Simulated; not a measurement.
# Charge state −1 of S_i (6-fold void) in MgS (F-43m), part 2 of 2

Aim: the structure, spin and electronic states of S_i (6-fold void) in MgS (F-43m) with charge −1. The model is a cell of 54 host atoms with 1 S put in.

Plane-wave PAW DFT, r2SCAN; relaxation and single points of a defect supercell at fixed charge in a uniform background.

So far: Starting point; Relaxing the atoms, r2SCAN.

**3. Levels and charges at this geometry**

Level of this step: plane-wave PAW DFT, r2SCAN; single point of a charged defect supercell on the structure relaxed with r2SCAN; PAW set soft_1.

Defect states can disperse in a cell of this size, so the energy is taken again at a 2×2×2 shifted mesh, on the relaxed structure. This run also reports how far each state near the gap is spread, and the spin density at the nuclei.

The sampling is now a 2×2×2 shifted mesh.

qm1_M1.point/input.yaml reads:

```yaml
crystal:
  checkpoint: "../qm1_M1.relax.run"
  host: checkpoint
total_charge: -1
basis:
  ecutwfc: 500
  xc_grid: 2
hamiltonian:
  xc: r2scan
  pseudopotentials: { kind: paw, paw: { folder: soft_1 } }
kpoints:
  mp_grid: { grid: [2, 2, 2], shift: [0.5, 0.5, 0.5] }
magnetization:
  spin_polarized: true
  initial_magnetization: 1
  spin_locking: { lock_magnetization: hard }
scf:
  occupations: { method: fermi_dirac, width: 0.01 }
  max_iter: 60
output:
  forces: true
  eigenvalues: true
  charged_corrections:
    epsilon: 4.14
    static_epsilon: 6.73
    defect_position: [0.708333, 0.208333, 0.208333]
  eigenstates: { localisation: true }
  populations: true
  efg: {}
checkpoint:
  read: "../qm1_M1.relax.run"
  write: "../qm1_M1.point.run"
  compress: false
  write_wavefunctions: false
  write_every: 100000
```

The run is started by

```sh
$ dft run input.yaml --threads 4 --pin off --max-ram 15073MiB --backend cpu --events-out ev --progress --plain --runs-dir out
```

Numbers of over 12 decimals in the logs are rounded to 6 here.

Output:

```text
[...]
crystal.checkpoint: the structure is that of <dir>, a `relax` run, at its step 11: its result, under r2scan at a charge of -1 e; 55 atoms read, 0 with a starting moment; crystal.structure_sha256 for this input is
[...]
Crystal: 55 atoms, lattice volume = 1226.153 Å³
Basis set: ecut = 500 eV, 30923 PW (Γ), exchange–correlation on 180×180×180 points (8 copies of the dense FFT grid, shifted against one another)
Bands: 275, of which v1, the nominal top of the filled ones, is band 220 counted from 1 (219 counted from 0)
Symmetry: 1 space group operations
[...]
k-points: 4 of 8 (time reversal used)
[...]
Stability of the state it starts from, as read at its close in the collinear treatment: not read, because the mixer in use, unlike msr1, does not test its closes by its own steps (another_mixer); its run was given moments
Starting moments: Σ|m| = 1 μB on 55 of 55 sites; this step starts from the density that it was given
[...]
SCF iter  11: F=-77456.374004 eV  HF=-77456.374004 eV  |F-HF|=5.60e-9  |Δ(HF+E_count)|=   6.72e-9  Δρ=3.29e-7 (↑3.29e-7 ↓3.26e-7)  dr2=4.14e-9  dr2_τ=5.45e-11  dr2_m=9.40e-11  M=1.000 μB ∫|m|=1.170 μB  ethr=2.71e-12  ⟨swp⟩=3.0  Hψ=4880  notcnv=0
SCF 1 converged in 11 iterations: F = -77456.374004 eV  dr2 = 4.14e-9
[...]
this state was not tested for a lower state beside it, because the mixer in use, unlike msr1, does not test its closes by its own steps (another_mixer; see scf.mixing.algorithm and scf.lower_state_search)
SCF converged after 11 iterations
Magnetization: 1.0000 μB (220.0000 up, 219.0000 down)
Absolute magnetization: 1.1672 μB (∫|ρ↑−ρ↓|, with the PAW one-centre terms)
[...]
Per-site moments (μB) at R_I (Å): [(1.63087201716431e-5, 0.983845), (-0.000279271, 1.006135), (0.000275246, 0.984256), [... 52 left out ...]
Free energy (F): -77456.374004 eV
[...]
Internal energy: -77456.374004 eV  (E = F + TS)
E sigma→0 (E₀):  -77456.374004 eV
Fermi energy:    5.394352 (↑ 6.101331, ↓ 5.151426) eV
[...]
--- Forces (eV/Å), atoms counted from 1 ---
  atom   1  Mg     0.00835936     0.00853035     0.00980323
  atom   2  S     -0.01618304     0.00097577     0.00071802
  [... 19 atoms left out ...]
  atom  22  S     -0.02171283    -0.02175047    -0.01200606
  [... 4 atoms left out ...]
  atom  27  Mg     0.00214572     0.00724728     0.02005113
  [... 10 atoms left out ...]
  atom  38  S     -0.00297096    -0.00725181    -0.01750947
  atom  39  Mg     0.00673559     0.00104811     0.02143249
  atom  40  S      0.00550454     0.01478980     0.02386458
  [... 2 atoms left out ...]
  atom  43  Mg     0.01956817     0.02081455    -0.00340383
  atom  44  S      0.03309175     0.03374944     0.01168528
  atom  45  Mg    -0.00448234    -0.00444987    -0.00982663
  [... 9 atoms left out ...]
  atom  55  S     -0.05109583    -0.04682579    -0.05215416
  max |Σ_I F_I| component: 1.90e-2 eV/Å
--- PAW observables at the nuclei: V_zz in 10²¹ V/m², potentials from the cell's mean, atoms counted from 1 ---
  [... 2 lines on atoms farther from the defect left out ...]
  atom   2  S  V_zz =    +0.416007   η = 0.5117   by run symmetry: allowed
            electrostatic potential = -1630.376321 V   contact ρ = 19864.017140 e/Å³   contact ρ_s (e/Å³): all electrons -0.003431, valence -0.003305
  [... 38 lines on atoms farther from the defect left out ...]
  atom  22  S  V_zz =    -0.827014   η = 0.5170   by run symmetry: allowed
[...]
atom  27  Mg V_zz =    +0.655404   η = 0.1787   by run symmetry: allowed
[...]
atom  38  S  V_zz =    -2.947242   η = 0.3533   by run symmetry: allowed
[...]
atom  39  Mg V_zz =    +0.648803   η = 0.1728   by run symmetry: allowed
[...]
atom  40  S  V_zz =    -3.781174   η = 0.5396   by run symmetry: allowed
[...]
atom  43  Mg V_zz =    -1.330285   η = 0.3166   by run symmetry: allowed
[...]
atom  44  S  V_zz =   +10.411005   η = 0.1333   by run symmetry: allowed
[...]
atom  45  Mg V_zz =    +2.694900   η = 0.7414   by run symmetry: allowed
[...]
atom  55  S  V_zz =   +15.645028   η = 0.1291   by run symmetry: allowed
[...]
--- Charged-cell corrections in eV (Makov–Payne, q = -1.000 e, ε = 4.140 of the electrons, 6.730 with the ions) ---
[...]
E_corr1          = +0.469295  (monopole, q²α_M/2εL)
  F Makov-Payne    = n/a  (the rows are of the electrons' constant alone; dft place-levels tells what screens the charge)
[...]
--- Band table (eV; the first three rows and the last of 8) ---
[...]
[... further k-points left out ...]
--- Löwdin populations: 55 sites ---
  site symbol       q [e]    m [muB]
     0     Mg      8.5661     0.0000
     1      S      7.3207    -0.0004
  [... 19 atoms left out ...]
    21      S      7.3095     0.0340
  [... 4 atoms left out ...]
    26     Mg      8.5537     0.0003
  [... 10 atoms left out ...]
    37      S      7.3226     0.0002
    38     Mg      8.5537     0.0003
    39      S      7.3247     0.0066
  [... 2 atoms left out ...]
    42     Mg      8.5460    -0.0022
    43      S      7.0310     0.4620
    44     Mg      8.5502    -0.0019
  [... 9 atoms left out ...]
    54      S      7.0616     0.4346
  spilling = 0.007504 (of n_electrons = 439.000000)
```

It took 7 min on 4 threads of Arm Neoverse V1, shared host; peak memory 8.4 GiB.

In the SCF lines HF is the Harris–Foulkes energy and dr2 the Hartree energy of the density residual, in eV; the loop may stop once dr2 is under the threshold and the program's other checks hold. Hψ counts applications of the Hamiltonian.

Under r2SCAN at a 2×2×2 shifted mesh the largest force component on this structure is 0.05 eV/Å.

From eigenstates.tsv, first k-point; energies on the run's zero. The participation number counts the atoms that a state is spread over, of 55; bands count from 0.

| spin | band | energy (eV) | occupation | participation | largest share on | share |
| --- | --- | --- | --- | --- | --- | --- |
| down | 213 | 2.924 | 1.00 | 13.9 | S22 | 0.20 |
| down | 214 | 2.949 | 1.00 | 16.9 | S38 | 0.11 |
| down | 215 | 3.057 | 1.00 | 17.2 | S52 | 0.12 |
| down | 216 | 3.128 | 1.00 | 12.6 | S44 | 0.20 |
| down | 217 | 3.935 | 1.00 | 6.2 | S55 | 0.34 |
| down | 218 | 4.260 | 1.00 | 4.3 | S55 | 0.45 |
| down | 219 | 5.961 | 0.00 | 3.8 | S44 | 0.38 |
| down | 220 | 7.376 | 0.00 | 51.0 | Mg47 | 0.03 |
| down | 221 | 7.860 | 0.00 | 44.0 | Mg45 | 0.05 |
| down | 222 | 7.886 | 0.00 | 44.6 | Mg19 | 0.05 |
| down | 223 | 7.898 | 0.00 | 48.2 | Mg19 | 0.03 |
| up | 214 | 2.899 | 1.00 | 15.1 | S22 | 0.18 |
| up | 215 | 3.041 | 1.00 | 15.4 | S10 | 0.14 |
| up | 216 | 3.056 | 1.00 | 14.6 | S48 | 0.16 |
| up | 217 | 3.793 | 1.00 | 6.5 | S55 | 0.33 |
| up | 218 | 4.136 | 1.00 | 4.6 | S55 | 0.43 |
| up | 219 | 4.812 | 1.00 | 3.8 | S44 | 0.36 |
| up | 220 | 7.371 | 0.00 | 51.1 | Mg47 | 0.03 |
| up | 221 | 7.854 | 0.00 | 44.9 | Mg45 | 0.05 |
| up | 222 | 7.884 | 0.00 | 44.6 | Mg19 | 0.05 |
| up | 223 | 7.890 | 0.00 | 48.4 | Mg19 | 0.03 |
| up | 224 | 8.208 | 0.00 | 45.4 | Mg45 | 0.05 |

Under r2SCAN at the first k-point of a 2×2×2 shifted mesh, the highest filled state is spin up, spread over 4 of 55 atoms, and the lowest empty one, 1.15 eV above it, is spin down, spread over 4 of 55 atoms.

Löwdin populations of the atoms near the centre, and their excess over far atoms of the same element, which can also hold differences between inequivalent host sites (the log counts sites from 0):

| atom | distance from the centre (Å) | electrons | excess |
| --- | --- | --- | --- |
| S55 | 0.99 | 7.062 | -0.262 |
| Mg39 | 2.02 | 8.554 | -0.014 |
| Mg43 | 2.49 | 8.546 | -0.022 |
| Mg45 | 2.60 | 8.550 | -0.018 |
| S38 | 2.62 | 7.323 | -0.001 |
| S44 | 2.64 | 7.031 | -0.293 |
| S40 | 2.72 | 7.325 | 0.001 |
| Mg27 | 3.38 | 8.554 | -0.014 |

The largest moments in the atoms' spheres: S44 0.30, S55 0.28, S22 0.03, S12 0.01, S54 0.01, Mg27 0.01 μB.

Contact couplings A = (2/3) μ0 ge μB gN μN ρs / (2S h), for each element's most abundant magnetic isotope:

| atom | isotope | distance from the centre (Å) | contact spin density (e/Å³) | A (MHz) |
| --- | --- | --- | --- | --- |
| S44 | 33S | 2.64 | 2.23 | 113.4 |
| S55 | 33S | 0.99 | 1.81 | 92.0 |
| S22 | 33S | 3.62 | 0.496 | 25.3 |
| S12 | 33S | 5.40 | 0.151 | 7.7 |
| S54 | 33S | 6.07 | 0.150 | 7.6 |
| Mg49 | 25Mg | 4.64 | -0.0432 | 1.8 |
| Mg7 | 25Mg | 3.66 | -0.0428 | 1.7 |
| Mg27 | 25Mg | 3.38 | 0.0418 | -1.7 |
| S26 | 33S | 3.90 | -0.0324 | -1.7 |
| S38 | 33S | 2.62 | -0.0324 | -1.6 |

From the caveats of place-levels on the r2SCAN run of this state at a 2×2×2 shifted mesh, each cut to its opening words:

- charge −1 (1 μB): flagged: stability check not made

**4. Results**

* charge: −1
* total moment: 1.00 μB, locked in the input
* energy gained in the first finished relaxation of this state as set up: 4.03 eV, from the start as set up
* largest displacement from the places given at the start: 1.00 Å
* neighbours of S55: Mg 2.32, Mg 2.42, Mg 2.53, Mg 2.53, S 2.59, S 3.17, S 3.18, S 3.23, S 3.23 Å
* highest filled state at the first k-point: spin up, spread over 4 of 55 atoms
* lowest empty state at the first k-point: 1.15 eV above it, spin down, spread over 4 of 55 atoms
* largest moment in an atom's sphere: 0.30 μB on S44; 1 other comes within a tenth of that
* largest contact hyperfine coupling: 113 MHz (33S, S44)

In words: At charge −1 the cell relaxes by 4.03 eV from its start (a figure that depends in part on that start) in its first finished relaxation; after the last one (r2SCAN) atoms stand up to 1.00 Å from the places given at the start; at the first k-point the highest filled state is spread over 4 of 55 atoms and the lowest empty one lies 1.15 eV above it. place-levels (r2SCAN) holds charge −1 at 1 μB, and puts (0/−1) at 3.73 eV (no change of the lowest state) and (−1/−2) at 2.93 eV (no change of the lowest state) above the valence top, with a gap of 4.14 eV. The energy fell by 4.032 eV from the randomly displaced start; against the sites as typed, S55 ends farthest off, by 1.00 Å, once the mean shift is taken out. S55 ends 0.99 Å from where it was put, so the defect's name tells the start alone. Against a neutral run at the same places, place-levels reads the difference in charge as narrow (1.58 Å where it is widest against the cell, wide from 1.70 Å); the carrier so read can be that of either run. Limits: r2SCAN makes the gap too small and tends to spread out bound carriers.

[Logs are printed without paths, hosts, clocks, repeated set-up lines and the standing remarks that a program may print on its own settings, such as how far it seeks lower states.]

[Hosts, paths, dates, database ids (printed as entryN), source tags and the programs' standing remarks are cut or masked in the printed files.]

[A defect's name tells the site on which it was built; relaxed atoms can leave that site.]

[For some hosts the program warned that the k-mesh of the response run may be too coarse for force constants and the static dielectric constant; such warnings are not shown here.]
